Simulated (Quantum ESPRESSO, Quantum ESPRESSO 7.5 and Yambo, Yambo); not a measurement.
# Quasiparticle gap of InP (P6_3mc) in Yambo

Wanted: ground state, empty states, screening and self-energy for InP (P6_3mc).

Main program and level: Quantum ESPRESSO 7.5 and Yambo 5.3.0; LDA and many-body steps on it, plane waves.

This is a report of a sequence of runs, with most program output left out.

## Step 1: Set-up

The structure is hexagonal, space group P6_3mc (No. 186). Conventional cell: a = 4.168 Å, b = 4.168 Å, c = 6.840 Å, α = 90.00°, β = 90.00°, γ = 120.00°. Nearest to In lie 4 P at 2.55 to 2.56 Å. P has 4 In at 2.55 to 2.56 Å nearest. Farther neighbours are not listed.

As a file:

```cif
data_structure
_symmetry_space_group_name_H-M 'P 1'
_symmetry_Int_Tables_number 1
_cell_length_a 4.1681
_cell_length_b 4.1681
_cell_length_c 6.8400
_cell_angle_alpha 90.000
_cell_angle_beta 90.000
_cell_angle_gamma 120.000
_cell_volume 102.91
loop_
_atom_site_label
_atom_site_type_symbol
_atom_site_fract_x
_atom_site_fract_y
_atom_site_fract_z
_atom_site_occupancy
In1 In 0.66667 0.33333 0.50020 1
In2 In 0.33333 0.66667 0.00020 1
P3 P 0.66667 0.33333 0.87480 1
P4 P 0.33333 0.66667 0.37480 1
```

The cell and positions are those that the Materials Project relaxed with its own functionals (PBE, PBE+U or r2SCAN), kept fixed. This is not the form that InP usually takes at ambient conditions.

## Step 2: Ground state

This step: Quantum ESPRESSO 7.5; DFT, LDA, plane waves, norm-conserving pseudopotentials.

The ground-state density comes first.

pw.in reads:

```
&control
  calculation = 'scf'
  prefix = 'x'
  outdir = 'o'
  pseudo_dir = 'pseudo'
/
&system
  ibrav = 0
  nat = 4
  ntyp = 2
  ecutwfc = 80.0
  nbnd = 32
  force_symmorphic = .true.
/
&electrons
  conv_thr = 1e-10
  electron_maxstep = 80
  mixing_beta = 0.5
/
ATOMIC_SPECIES
  In 114.82 In.upf
  P 30.974 P.upf
CELL_PARAMETERS angstrom
  4.1681106533 -0.0000000000 0.0000000000
  -2.0840553266 3.6096897115 0.0000000000
  0.0000000000 0.0000000000 6.8399900700
ATOMIC_POSITIONS crystal
  In 0.6666666667 0.3333333333 0.5001962500
  In 0.3333333333 0.6666666667 0.0001962500
  P 0.6666666667 0.3333333333 0.8748047500
  P 0.3333333333 0.6666666667 0.3748047500
K_POINTS automatic
  6 6 4 0 0 0
```

On the command line:

```bash
$ OMP_NUM_THREADS=1 mpirun -n 4 pw.x -nk 4 -in pw.in > pw.out
```

Wall time 29 s (4 MPI ranks of Arm Neoverse V1, shared host); peak memory 0.49 GiB; 1.9 min of CPU time.

This step gave:

* total energy: -11228.5881 eV
* gap: 0.4168 eV
* k of the valence top: 0, 0, 0
* k of the conduction bottom: 0, 0, 0
* least direct gap: 0.4168 eV

The gap is direct, at Γ.

## Step 3: Bands along the symmetry lines

Levels along a band path, at the cheap level, show where the edges lie and whether the meshes to come will hold them.

pw.in reads:

```
&control
  calculation = 'bands'
  prefix = 'x'
  outdir = 'o'
  pseudo_dir = 'pseudo'
/
&system
  ibrav = 0
  nat = 4
  ntyp = 2
  ecutwfc = 80.0
  nbnd = 32
  force_symmorphic = .true.
/
&electrons
  conv_thr = 1e-9
  electron_maxstep = 80
  diago_full_acc = .true.
  diago_thr_init = 5e-6
/
ATOMIC_SPECIES
  In 114.82 In.upf
  P 30.974 P.upf
CELL_PARAMETERS angstrom
  4.1681106533 -0.0000000000 0.0000000000
  -2.0840553266 3.6096897115 0.0000000000
  0.0000000000 0.0000000000 6.8399900700
ATOMIC_POSITIONS crystal
  In 0.6666666667 0.3333333333 0.5001962500
  In 0.3333333333 0.6666666667 0.0001962500
  P 0.6666666667 0.3333333333 0.8748047500
  P 0.3333333333 0.6666666667 0.3748047500
K_POINTS crystal
  75
  0.00000000 0.00000000 0.00000000 1
  0.06250000 0.00000000 0.00000000 1
  0.12500000 0.00000000 0.00000000 1
  0.18750000 0.00000000 0.00000000 1
  0.25000000 0.00000000 0.00000000 1
  0.31250000 0.00000000 0.00000000 1
  0.37500000 0.00000000 0.00000000 1
  0.43750000 0.00000000 0.00000000 1
  0.50000000 0.00000000 0.00000000 1
  0.47916667 0.04166667 0.00000000 1
  0.45833333 0.08333333 0.00000000 1
  0.43750000 0.12500000 0.00000000 1
  0.41666666 0.16666666 0.00000000 1
  0.39583333 0.20833333 0.00000000 1
  0.37500000 0.25000000 0.00000000 1
  0.35416666 0.29166666 0.00000000 1
  0.33333333 0.33333333 0.00000000 1
  0.29166666 0.29166666 0.00000000 1
  0.25000000 0.25000000 0.00000000 1
  0.20833333 0.20833333 0.00000000 1
  0.16666666 0.16666666 0.00000000 1
  0.12500000 0.12500000 0.00000000 1
  0.08333333 0.08333333 0.00000000 1
  0.04166667 0.04166667 0.00000000 1
  0.00000000 0.00000000 0.00000000 1
  0.00000000 0.00000000 0.06250000 1
  0.00000000 0.00000000 0.12500000 1
  0.00000000 0.00000000 0.18750000 1
  0.00000000 0.00000000 0.25000000 1
  0.00000000 0.00000000 0.31250000 1
  0.00000000 0.00000000 0.37500000 1
  0.00000000 0.00000000 0.43750000 1
  0.00000000 0.00000000 0.50000000 1
  0.06250000 0.00000000 0.50000000 1
  0.12500000 0.00000000 0.50000000 1
  0.18750000 0.00000000 0.50000000 1
  0.25000000 0.00000000 0.50000000 1
  0.31250000 0.00000000 0.50000000 1
  0.37500000 0.00000000 0.50000000 1
  0.43750000 0.00000000 0.50000000 1
  0.50000000 0.00000000 0.50000000 1
  0.47916667 0.04166667 0.50000000 1
  0.45833333 0.08333333 0.50000000 1
  0.43750000 0.12500000 0.50000000 1
  0.41666666 0.16666666 0.50000000 1
  0.39583333 0.20833333 0.50000000 1
  0.37500000 0.25000000 0.50000000 1
  0.35416666 0.29166666 0.50000000 1
  0.33333333 0.33333333 0.50000000 1
  0.29166666 0.29166666 0.50000000 1
  0.25000000 0.25000000 0.50000000 1
  0.20833333 0.20833333 0.50000000 1
  0.16666666 0.16666666 0.50000000 1
  0.12500000 0.12500000 0.50000000 1
  0.08333333 0.08333333 0.50000000 1
  0.04166667 0.04166667 0.50000000 1
  0.00000000 0.00000000 0.50000000 1
  0.50000000 0.00000000 0.50000000 1
  0.50000000 0.00000000 0.43750000 1
  0.50000000 0.00000000 0.37500000 1
  0.50000000 0.00000000 0.31250000 1
  0.50000000 0.00000000 0.25000000 1
  0.50000000 0.00000000 0.18750000 1
  0.50000000 0.00000000 0.12500000 1
  0.50000000 0.00000000 0.06250000 1
  0.50000000 0.00000000 0.00000000 1
  0.33333333 0.33333333 0.50000000 1
  0.33333333 0.33333333 0.43750000 1
  0.33333333 0.33333333 0.37500000 1
  0.33333333 0.33333333 0.31250000 1
  0.33333333 0.33333333 0.25000000 1
  0.33333333 0.33333333 0.18750000 1
  0.33333333 0.33333333 0.12500000 1
  0.33333333 0.33333333 0.06250000 1
  0.33333333 0.33333333 0.00000000 1
```

The job ended after 23 s (4 MPI ranks; peak memory 0.36 GiB).

This step gave:

```
gap                        : 0.4168 eV
k of the valence top       : 0, 0, 0
k of the conduction bottom : 0, 0, 0
least direct gap           : 0.4168 eV
```

The gap is 0.417 eV, as in the run before at this level.

Electronic bands along the path, in eV, zero at the top of the highest filled band:

| point | band 23 | band 24 | band 25 | band 26 | band 27 | band 28 | band 29 | band 30 |
| --- | --- | --- | --- | --- | --- | --- | --- | --- |
| Γ | -1.02 | -0.11 | 0.00 | 0.00 | 0.42 | 1.00 | 3.82 | 3.82 |
| halfway | -2.89 | -1.77 | -0.81 | -0.54 | 2.02 | 2.21 | 3.98 | 4.36 |
| M | -3.48 | -2.31 | -1.96 | -1.00 | 1.69 | 2.35 | 3.55 | 4.66 |
| halfway | -3.51 | -2.84 | -2.08 | -1.76 | 2.91 | 2.99 | 3.33 | 5.04 |
| K | -3.88 | -2.54 | -2.54 | -2.31 | 2.47 | 4.12 | 4.12 | 6.14 |
| halfway | -3.31 | -2.33 | -1.02 | -0.95 | 2.65 | 3.02 | 3.62 | 3.92 |
| Γ | -1.02 | -0.11 | 0.00 | 0.00 | 0.42 | 1.00 | 3.82 | 3.82 |
| halfway | -0.90 | -0.90 | -0.18 | -0.18 | 1.16 | 1.57 | 3.98 | 3.98 |
| A | -0.56 | -0.56 | -0.56 | -0.56 | 1.57 | 1.57 | 4.43 | 4.43 |
| halfway | -1.96 | -1.96 | -1.24 | -1.24 | 2.27 | 2.27 | 3.90 | 3.90 |
| L | -1.81 | -1.81 | -1.75 | -1.75 | 1.58 | 1.58 | 3.18 | 3.18 |
| halfway | -2.67 | -2.67 | -1.55 | -1.55 | 2.16 | 2.16 | 3.91 | 3.91 |
| H | -3.23 | -3.23 | -1.45 | -1.45 | 2.36 | 2.36 | 4.52 | 4.52 |
| halfway | -1.91 | -1.91 | -1.76 | -1.76 | 2.82 | 2.82 | 3.86 | 3.86 |
| A | -0.56 | -0.56 | -0.56 | -0.56 | 1.57 | 1.57 | 4.43 | 4.43 |
| jump to L | -1.81 | -1.81 | -1.75 | -1.75 | 1.58 | 1.58 | 3.18 | 3.18 |
| halfway | -2.90 | -2.16 | -1.59 | -1.25 | 1.58 | 1.80 | 3.77 | 4.04 |
| M | -3.48 | -2.31 | -1.96 | -1.00 | 1.69 | 2.35 | 3.55 | 4.66 |
| jump to H | -3.23 | -3.23 | -1.45 | -1.45 | 2.36 | 2.36 | 4.52 | 4.52 |
| halfway | -3.71 | -2.63 | -2.03 | -2.03 | 3.09 | 3.24 | 3.24 | 5.50 |
| K | -3.88 | -2.54 | -2.54 | -2.31 | 2.47 | 4.12 | 4.12 | 6.14 |

## Step 4: Empty states on the mesh, 6×6×4 mesh, 96 bands

The sums over transitions need many empty states on a uniform mesh; this step solves for them.

pw.in reads:

```
&control
  calculation = 'nscf'
  prefix = 'x'
  outdir = 'o'
  pseudo_dir = 'pseudo'
/
&system
  ibrav = 0
  nat = 4
  ntyp = 2
  ecutwfc = 80.0
  nbnd = 96
  force_symmorphic = .true.
/
&electrons
  conv_thr = 1e-9
  electron_maxstep = 80
  diago_full_acc = .true.
  diago_thr_init = 5e-6
/
ATOMIC_SPECIES
  In 114.82 In.upf
  P 30.974 P.upf
CELL_PARAMETERS angstrom
  4.1681106533 -0.0000000000 0.0000000000
  -2.0840553266 3.6096897115 0.0000000000
  0.0000000000 0.0000000000 6.8399900700
ATOMIC_POSITIONS crystal
  In 0.6666666667 0.3333333333 0.5001962500
  In 0.3333333333 0.6666666667 0.0001962500
  P 0.6666666667 0.3333333333 0.8748047500
  P 0.3333333333 0.6666666667 0.3748047500
K_POINTS automatic
  6 6 4 0 0 0
```

Run time: 35 s. Hardware: 4 MPI ranks; peak memory 0.53 GiB.

This step gave:

```
gap                                                           : 0.4168 eV
k of the valence top                                          : 0, 0, 0
k of the conduction bottom                                    : 0, 0, 0
least direct gap                                              : 0.4168 eV
k points computed                                             : 24
lowest point of the top converged band, above the valence top : 37.32 eV
```

On this mesh the gap is 0.417 eV.

## Step 5: Conversion and set-up

This step: Yambo 5.3.0; conversion and set-up on LDA, plane waves, norm-conserving pseudopotentials.

The states are converted to the many-body program's format and the q mesh is built.

On the command line:

```bash
$ (cd o/x.save; p2y > p2y.log; mv SAVE ../..); yambo > setup.log
```

## Step 6: Screening and self-energy, 6×6×4 mesh, 96 bands, screening to 88.4 eV

Now the one-shot GW correction: screening in the RPA, then the self-energy of the levels asked for.

This step: G0W0 on LDA, plane waves, norm-conserving pseudopotentials.

gw1.in reads:

```
HF_and_locXC
gw0
dyson
ppa
em1d
rim_cut
RandQpts= 1000000
RandGvec= 1 RL
EXXRLvcs= 80 Ry
VXCRLvcs= 320 Ry
Chimod= "HARTREE"
% BndsRnXp
 1 | 96 |
%
NGsBlkXp= 6.5 Ry
% LongDrXp
 1 | 1 | 1 |
%
% GbndRnge
 1 | 96 |
%
DysSolver= "n"
ExtendOut
PPAPntXp= 27.21138 eV
% QPkrange
 1 | 1 | 25 | 28 |
%
```

On the command line:

```bash
$ OMP_NUM_THREADS=1 mpirun -n 4 yambo -F gw1.in -J gw1 -C gw1 > gw1.log
```

This step gave:

- G0W0 gap on the points computed: 1.304 eV
- starting gap on the mesh: 0.4168 eV
- k of the valence top: 0, 0, 0
- k of the conduction bottom: 0, 0, 0
- least direct G0W0 gap on the computed points: 1.304 eV
- Z at the valence top: 0.7759
- Z at the conduction bottom: 0.7923

The gap on the mesh goes from 0.42 eV to 1.30 eV, a correction of +0.89 eV.

Limits: finite bands, cutoff and mesh; no spin-orbit coupling. v1 is the top filled band, c1 the lowest empty one. The levels before and after the correction (eV, zero at the valence-band top of each column):

|  | conduction bottom | valence top |
| --- | --- | --- |
| Kohn-Sham | 0.42 | 0.00 |
| G0W0 | 1.30 | 0.00 |

|  | level | energy (eV) |
| --- | --- | --- |
| Kohn-Sham | Γ v2-v1 | 0.000 |
| Kohn-Sham | Γ c1 | 0.417 |
| Kohn-Sham | Γ c2 | 1.003 |
| G0W0 | Γ v2-v1 | 0.000 |
| G0W0 | Γ c1 | 1.304 |
| G0W0 | Γ c2 | 1.855 |

## Step 7: Where the time went

Times are wall times on the hardware named with each run, good to a factor of about two.

| step | time | memory (GiB) |
| --- | --- | --- |
| ground state | 29 s | 0.49 |
| bands along the symmetry lines | 23 s | 0.36 |
| empty states on the mesh | 35 s | 0.53 |

## Step 8: Outcome

```yaml
lda_gap: 0.42 eV, direct
g0w0_gap_on_the_mesh: 1.30 eV
gw_settings: 6×6×4 mesh, 96 bands, screening to 88.4 eV, Godby-Needs plasmon pole
known_limits: not at the basis limit; no spin-orbit coupling
```

What this shows: G0W0 moves the gap on the mesh from 0.42 eV to 1.30 eV (+0.89 eV), with Z of 0.78 and 0.79 at the edges. Only 1 of the mesh's irreducible points was corrected, so a valley elsewhere could overtake. The dearest step here is «screening and self-energy». Bands and cutoff are finite, so the gap is not at the basis limit. The miss can reach some tenths of an eV and take either sign; the mesh is an error of its own. In the G0W0 run levels were corrected at 1 k point alone, so a gap called «on the mesh» is the least over those, and an edge elsewhere would be missed. The many-body steps are scalar-relativistic: spin-orbit coupling is not in them.

[Paths, hosts, dates, memory and timing lines, banners, echoed tables and standing remarks are left out of the program output.]

[Logs are printed without paths, hosts, clocks, repeated set-up lines and the standing remarks that a program may print on its own settings, such as how far it seeks lower states.]

[Runs of the session that timed out or met a known fault of the program may be left out.]

[Hosts, paths, dates, database ids (printed as entryN), source tags and the programs' standing remarks are cut or masked in the printed files.]
